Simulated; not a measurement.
## GaN: the band gap under zero-point and thermal motion

Aim: by how much do lattice vibrations shift the gap of GaN at 0 K and on heating? The cell was relaxed beforehand at this level; its volume lies 3.4 % under that of the starting entry.

Calculated with an electronic-structure code; DFT LDA, scalar-relativistic, plane waves, PAW; PAW set soft_1.

## 1. Set-up

The structure is cubic, space group F-43m (No. 216). Conventional cell: a = 4.455 Å, b = 4.455 Å, c = 4.455 Å, α = 90.00°, β = 90.00°, γ = 90.00°. Ga has 4 N at 1.93 Å nearest. Nearest to N lie 4 Ga at 1.93 Å. Farther neighbours and most contacts between anions are not listed.

## 2. Tight relaxation

The runs that follow take small differences, which need a base closer to rest than an ordinary relaxation gives.

The input, input.yaml:

```yaml
crystal:
  lattice:
    - [0.0, 2.2276025141, 2.2276025141]
    - [2.2276025141, 0.0, 2.2276025141]
    - [2.2276025141, 2.2276025141, 0.0]
  atoms:
    - { symbol: Ga, position: [0.0, 0.0, 0.0] }
    - { symbol: "N", position: [0.25, 0.25, 0.25] }
kpoints:
  mp_grid: { grid: [10, 10, 10] }
hamiltonian:
  xc: lda
  pseudopotentials: { kind: paw, paw: { folder: soft_1 }, xc_functional: pbe }
scf:
  occupations: { method: fixed }
output:
  forces: true
  stress: true
  eigenvalues: true
relax:
  adjacent_minimum: "off"
  f_tol: 0.001
  max_steps: 60
  cell: { stress_tol: 0.01 }
```

Command:

```sh
$ dft run input.yaml --threads 4 --pin off --max-ram 10240MiB --backend cpu --events-out ev --progress --plain --runs-dir out
```

Numbers of over 12 decimals in the logs are rounded to 6 here.

Output:

```text
Engine: dft, aarch64-unknown-linux-gnu
Pseudopotentials: kind: paw
Pseudopotential: Ga, paw, valence charge 13, recommended cutoff 420 eV (normal), soft_1/Ga.paw
Pseudopotential: N, paw, valence charge 5, recommended cutoff 420 eV (normal), soft_1/N.paw
Functional definition: SPW92
  exchange = slater_x
  correlation = pw_c
Crystal: 2 atoms, lattice volume = 22.108 Å³
Basis set: ecut = 420 eV, 411 PW (Γ)
Bands: 13, of which v1, the nominal top of the filled ones, is band 9 counted from 1 (8 counted from 0)
Symmetry: 24 space group operations
Space group: F-43m (ITA 216), of the structure as read, at distance tolerance 2.8e-5 Å
k-points: 47 of 1000 (time reversal used)
Non-local potential: Ga, projectors of the file, l = 0: 2, l = 1: 2, l = 2: 3, l = 3: 1
Non-local potential: N, projectors of the file, l = 0: 2, l = 1: 2, l = 2: 1
PAW form: soft (Blöchl's): semilocal exchange-correlation on the pseudo side does not see the compensation charge
PAW frozen core: Ga, regenerated for the run's functional, and the local potential with it (the file was generated under x = pbe(κ = 0.804, μ = 0.219515), c = pbe(β = 0.066725))
PAW frozen core: N, regenerated for the run's functional, and the local potential with it (the file was generated under x = pbe(κ = 0.804, μ = 0.219515), c = pbe(β = 0.066725))
PAW one-centre angular grid: Ga, 590 points (default); XC on 64 Gauss nodes
PAW one-centre angular grid: N, 110 points (default); XC on 64 Gauss nodes
Initial density: superposition of atomic densities (chi_scale 0.1, normalization cell, long waves kept (reshape's long-wave potential 0.00 eV rms))
Initial wavefunctions: pseudopotential atomic-orbital guess
Functional: x = slater, c = lda
SCF iter   1: F=—  HF=-4082.731323 eV  |F-HF|=—  |Δ(HF+E_count)|=         —  Δρ=1.07e-1  dr2=2.22e0  ethr=3.10e-3  ⟨swp⟩=4.0  Hψ=2710  notcnv=0  defer=59
preconditioner: auto → none  [insulator: Δε(μ)=2.844 eV  Ē_g=19.318 eV  n_scr=8 (ndim 8)  ℏωp=33.5 eV  f_vac=0.000  ε∞_Penn≈4.0]
SCF iter   2: F=—  HF=-4082.215263 eV  |F-HF|=—  |Δ(HF+E_count)|=   5.16e-1  Δρ=5.88e-2  dr2=4.71e-1  ethr=3.10e-3  ⟨swp⟩=2.1  Hψ=1481  notcnv=0  defer=13
SCF iter   3: F=—  HF=-4082.098762 eV  |F-HF|=—  |Δ(HF+E_count)|=   1.17e-1  Δρ=1.90e-2  dr2=3.99e-2  ethr=2.62e-3  ⟨swp⟩=2.0  Hψ=858  notcnv=0  defer=92
SCF iter   4: F=—  HF=-4082.090553 eV  |F-HF|=—  |Δ(HF+E_count)|=   8.21e-3  Δρ=7.72e-3  dr2=5.67e-3  ethr=2.22e-4  ⟨swp⟩=2.0  Hψ=1197  notcnv=0  defer=92
SCF iter   5: F=—  HF=-4082.087792 eV  |F-HF|=—  |Δ(HF+E_count)|=   2.76e-3  Δρ=8.70e-4  dr2=4.65e-5  ethr=3.15e-5  ⟨swp⟩=2.0  Hψ=1115  notcnv=0  defer=92
SCF iter   6: F=—  HF=-4082.087778 eV  |F-HF|=—  |Δ(HF+E_count)|=   1.35e-5  Δρ=1.29e-4  dr2=1.69e-6  ethr=2.58e-7  ⟨swp⟩=2.0  Hψ=921  notcnv=0  defer=5
SCF iter   7: F=-4082.087778 eV  HF=-4082.087778 eV  |F-HF|=5.64e-9  |Δ(HF+E_count)|=   2.46e-7  Δρ=1.22e-5  dr2=1.49e-8  ethr=5.56e-10  ⟨swp⟩=5.0  Hψ=3142  notcnv=0
SCF 1 converged in 7 iterations: F = -4082.087778 eV  dr2 = 1.49e-8
  greatest PAW one-centre occupation: 0.996 electrons in one spin orbital (limit 2), on the Ga atom at site 0 (counted from 0), in its partial waves of l = 2
relax step   1: F+E_penalty+E_count = -4082.08777815 eV  Δ(F+E_penalty+E_count) = +0.000e0 eV  max|allowed force component| = 2.313e-17 eV/Å  Δτ_max = 0.0000 Å  P = -0.001 GPa  Ω = 22.108 Å³  (7 SCF iters, dr2 threshold 1.00e-7 eV, accepted)
Initial density: handed on by an earlier stage of this run
Initial wavefunctions: pseudopotential atomic-orbital guess (no wavefunctions were taken with the density)
iter 1 solved again at ethr=1.07e-8 eV; its pass at ethr=3.10e-3 eV (dr2=1.92e-6 eV) is discarded
SCF iter   1: F=—  HF=-4082.087778 eV  |F-HF|=—  |Δ(HF+E_count)|=         —  Δρ=1.22e-5  dr2=1.49e-8  ethr=1.07e-8  ⟨swp⟩=3.2  Hψ=4497  notcnv=0  defer=76
preconditioner: auto → none  [insulator: Δε(μ)=1.961 eV  Ē_g=18.927 eV  n_scr=8 (ndim 8)  ℏωp=33.5 eV  f_vac=0.000  ε∞_Penn≈4.1]
SCF iter   2: F=—  HF=-4082.087778 eV  |F-HF|=—  |Δ(HF+E_count)|=   1.66e-9  Δρ=4.34e-6  dr2=3.54e-9  ethr=8.27e-11  ⟨swp⟩=2.1  Hψ=796  notcnv=0  defer=76
SCF iter   3: F=—  HF=-4082.087778 eV  |F-HF|=—  |Δ(HF+E_count)|=  2.88e-10  Δρ=2.80e-6  dr2=8.41e-10  ethr=1.97e-11  ⟨swp⟩=2.4  Hψ=841  notcnv=0  defer=76
SCF iter   4: F=—  HF=-4082.087778 eV  |F-HF|=—  |Δ(HF+E_count)|=  9.37e-11  Δρ=1.89e-7  dr2=2.23e-12  ethr=4.67e-12  ⟨swp⟩=2.6  Hψ=915  notcnv=0  defer=76
SCF iter   5: F=-4082.087778 eV  HF=-4082.087778 eV  |F-HF|=9.09e-13  |Δ(HF+E_count)|=  9.09e-13  Δρ=1.09e-7  dr2=7.54e-13  ethr=1.00e-12  ⟨swp⟩=7.3  Hψ=3003  notcnv=0
SCF 2 converged in 5 iterations: F = -4082.087778 eV  dr2 = 7.54e-13
relax step   2: F+E_penalty+E_count = -4082.08777815 eV  Δ(F+E_penalty+E_count) = -3.497e-9 eV  max|allowed force component| = 2.776e-17 eV/Å  Δτ_max = 0.0000 Å  P = -0.001 GPa  Ω = 22.108 Å³  stress off target by 1.38e-3 GPa  SCF on the basis re-selected at this cell (its energy is not comparable with the rows above)  (5 SCF iters)
basis re-selected at this cell: Δ(F+E_penalty+E_count) = -3.497e-9 eV, ΔP = -0.001 GPa vs the last step (what re-selecting the basis moved, of the pressure what is left beyond the Pulay correction that the steps carried, after the strain that the cell walked since its last selection, with what the two solves' SCF thresholds leave and, on support functions, any second-order correction that the steps lacked; it is no m [...]
SCF converged after 5 iterations
Free energy (F): -4082.087778 eV
Harris-Foulkes:  -4082.087778 eV  (|F-HF|=9.09e-13)
Internal energy: -4082.087778 eV  (E = F + TS)
E sigma→0 (E₀):  -4082.087778 eV
Fermi energy:    9.805545 eV
--- Per-component energies (eV) ---
  E_band       = -4.800319
  E_kinetic    = 241.784931
  E_local      = -1390.188634  (includes V_loc(G=0)·N_el)
  E_nonlocal   = -51.791861
  E_hartree    = 883.352151
  E_xc         = -121.845786
  E_vxc        = -131.438246  (∫ρ·V_xc dr)
  E_paw        = -2039.317281  (= ΣΔE_a)
  E_vpaw       = -439.871419  (= ΣTr[D̂ρ^β])
  E_aug_tail   = 0.000639  (compensation charges beyond the density's cutoff)
  E_ewald      = -1605.890463
  E_core_change = 1.808525  (= ΣΔE_core)
  E_smearing   = -0.000000  (= −TS)
  E_closure    = 0.000000  (closes the sum)
  Σ components = -4082.087778   (vs F -4082.087778, Δ=0.00e0)
--- Forces (eV/Å), atoms counted from 1 ---
  atom   1  Ga    -0.00000000     0.00000000    -0.00000000
  atom   2  N     -0.00000000    -0.00000000     0.00000000
  max |Σ_I F_I| component: 3.24e-16 eV/Å
--- Stress (GPa, compression-positive) ---
       -0.001382      -0.000000      -0.000000
       -0.000000      -0.001382       0.000000
       -0.000000       0.000000      -0.001382
  P = ⅓ Tr σ = -0.0014 GPa (-0.014 kbar)
--- Band table (eV; the first three rows and the last of 47) ---
  k-point 0: bands = [... 5 lower, -3.4683, 9.8055, 9.8055, 9.8055, 11.7668, 20.1474, 20.1474, 20.1474]
  k-point 1: bands = [... 5 lower, -3.4698, 8.7244, 9.6920, 9.6920, 12.5799, 19.6436, 20.3182, 20.3182]
  k-point 2: bands = [... 5 lower, -3.4687, 6.8628, 9.4143, 9.4143, 13.6387, 18.8623, 20.5904, 20.5904]
  k-point 46: bands = [... 5 lower, -1.3030, 3.8369, 6.0209, 6.0263, 15.6019, 18.1657, 20.6834, 20.9635]
--- Relaxed structure (1 steps of the walk, 1 accepted, 1 SCFs on fresh bases) ---
  F+E_penalty+E_count = -4082.08777815 eV   max|allowed force component| = 2.776e-17 eV/Å   (the final SCF, on the basis selected at the relaxed cell)
  cell:  # Å, volume = 22.1077 Å³
    - [0.0, 2.2276025141, 2.2276025141]
    - [2.2276025141, 0.0, 2.2276025141]
    - [2.2276025141, 2.2276025141, 0.0]
  atoms:
    - { symbol: Ga, position: [0.0, 0.0, 0.0] }
    - { symbol: N, position: [0.250000, 0.250000, 0.250000] }
```

It took 1.2 s on 4 threads of Arm Neoverse V1, shared host; peak memory 0.29 GiB.

Little changed from the start: no atom moved by 0.005 Å and no cell edge by 0.1 %.

This step gave:

- free energy: -4082.0878 eV
- pressure: -0.001382 GPa
- energy per atom: -2041.0439 eV
- volume per atom: 11.05 Å³/atom
- VBM k: 0, 0, 0
- CBM k: 0, 0, 0
- gap on the ground-state mesh: 1.961 eV
- direct gap on the ground-state mesh: 1.961 eV

## 3. Effective masses

The curvature is taken from levels at small steps around each extremum, in 13 directions and at two step lengths.

input.yaml, the sections that differ from step 2:

```yaml
scf:
  occupations: { method: gaussian, width: 0.01 }
  n_extra_bands: 8
output:
  eigenvalues: true
  eigenstates:
    kpoints:
      - [0.0, 0.0, 0.0]
      - [0.0, 0.002836272, 0.002836272]
      - [0.002836272, 0.0, 0.002836272]
      - [0.002836272, 0.002836272, 0.0]
      - [0.002005547, 0.002005547, 0.004011094]
      - [-0.002005547, 0.002005547, 0.0]
      - [0.002005547, 0.004011094, 0.002005547]
      - [-0.002005547, 0.0, 0.002005547]
      [... 98 more points cut here ...]
checkpoint:
  read: start.run
  write: ck
  compress: false
  write_wavefunctions: false
  write_every: 100000
# crystal, kpoints, hamiltonian: as in step 2
# relax: removed
```

Output:

```text
[...]
Crystal: 2 atoms, lattice volume = 22.108 Å³
Basis set: ecut = 420 eV, 411 PW (Γ)
Bands: 17, of which v1, the nominal top of the filled ones, is band 9 counted from 1 (8 counted from 0)
Symmetry: 24 space group operations
[...]
k-points: 47 of 1000 (time reversal used)
[...]
SCF iter   1: F=—  HF=-4082.087778 eV  |F-HF|=—  |Δ(HF+E_count)|=         —  Δρ=2.05e-7  dr2=2.65e-12  ethr=5.53e-8  ⟨swp⟩=3.1  Hψ=6055  notcnv=0
eigensolver tolerance schedule: the retry pair's looser diagonalisation over-reported the residual by 3748525.89 of it (diagonalisation noise at an unbounded share of the residual, at the tolerance the schedule requests for it); recorded, not acted on — ethr = c·dr2/N_el stays at c = 1.0e-1
[...]
SCF iter   6: F=-4082.087778 eV  HF=-4082.087778 eV  |F-HF|=9.09e-13  |Δ(HF+E_count)|=  4.55e-13  Δρ=7.17e-10  dr2=3.11e-17  ethr=1.00e-12  ⟨swp⟩=1.0  Hψ=1786  notcnv=0
SCF 1 converged in 6 iterations: F = -4082.087778 eV  dr2 = 3.11e-17
[...]
NSCF: frozen V_eff on 106 k-points
SCF converged after 6 iterations
Free energy (F): -4082.087778 eV
[...]
Internal energy: -4082.087778 eV  (E = F + TS)
E sigma→0 (E₀):  -4082.087778 eV
Fermi energy:    10.786179 eV
[...]
--- Band table (eV; the first three rows and the last of 47) ---
  k-point 0: bands = [... 5 lower, -3.4683, 9.8055, 9.8055, 9.8055, 11.7668, 20.1474, 20.1474, 20.1474, ... 4 higher]
  k-point 1: bands = [... 5 lower, -3.4698, 8.7244, 9.6920, 9.6920, 12.5799, 19.6436, 20.3182, 20.3182, ... 4 higher]
  k-point 2: bands = [... 5 lower, -3.4687, 6.8628, 9.4143, 9.4143, 13.6387, 18.8623, 20.5904, 20.5904, ... 4 higher]
  k-point 46: bands = [... 5 lower, -1.3030, 3.8369, 6.0209, 6.0263, 15.6019, 18.1657, 20.6834, 20.9635, ... 4 higher]
```

Run time: 1.4 s. Hardware: 4 threads; peak memory 0.28 GiB; 4.6 s of CPU time.

This step gave:

```yaml
gap: 1.961 eV
least_direct_gap_at_the_extrema: 1.961 eV
```

Principal masses from central differences at 0.008 and 0.03 1/Å; none where several bands meet, where no mass tensor could be fitted or where the gap at the point is too small for a parabola. Band extrema:

```
      band  point  k1  k2  k3  valleys in the zone  degeneracy  E - E_VBM (eV)  direct gap there (eV)  m1 (m_e)  m2 (m_e)  m3 (m_e)  DOS mass of one valley (m_e)  conductivity mass (m_e)  non-parabolicity (1/eV)
conduction      Γ   0   0   0                    1           1           1.961                  1.961     0.177     0.177     0.177                         0.177                    0.177                        -
   valence      Γ   0   0   0                    1           3               0                  1.961         -         -         -                             -                        -                        -
```

Cartesian directions of the cell. Directional masses, by row:

```
      band  point  branch from the edge  offset from the edge (eV)  m along 100 (m_e)  m along 010 (m_e)  m along 001 (m_e)  m along 110 (m_e)  m along 101 (m_e)  m along 011 (m_e)  m along 111 (m_e)
conduction      Γ                     1                          0              0.177              0.177              0.177              0.177              0.177              0.177              0.177
   valence      Γ                     1                          0              0.848              0.848              0.848                5.1                5.1                5.1               1.91
   valence      Γ                     2                          0              0.848              0.848              0.848              0.848              0.848              0.848               1.91
   valence      Γ                     3                          0              0.181              0.181              0.181              0.154              0.154              0.154              0.147
```

Band alignment, in eV, zero at the valence-band maximum:

```
              energy (eV)
conduction Γ         1.96
   valence Γ         0.00
   valence Γ         0.00
   valence Γ         0.00
```

The refined gap is 1.961 eV, within a few meV of the value on the ground-state mesh. The valence top is threefold here, which spin–orbit coupling would split.

[end of part 1 of 6]

[Launcher and loader lines and one remark on files are left out of these logs.]

[Logs are printed without paths, hosts, clocks, repeated set-up lines and the standing remarks that a program may print on its own settings, such as how far it seeks lower states.]

[Hosts, paths, dates, database ids (printed as entryN), source tags and the programs' standing remarks are cut or masked in the printed files.]
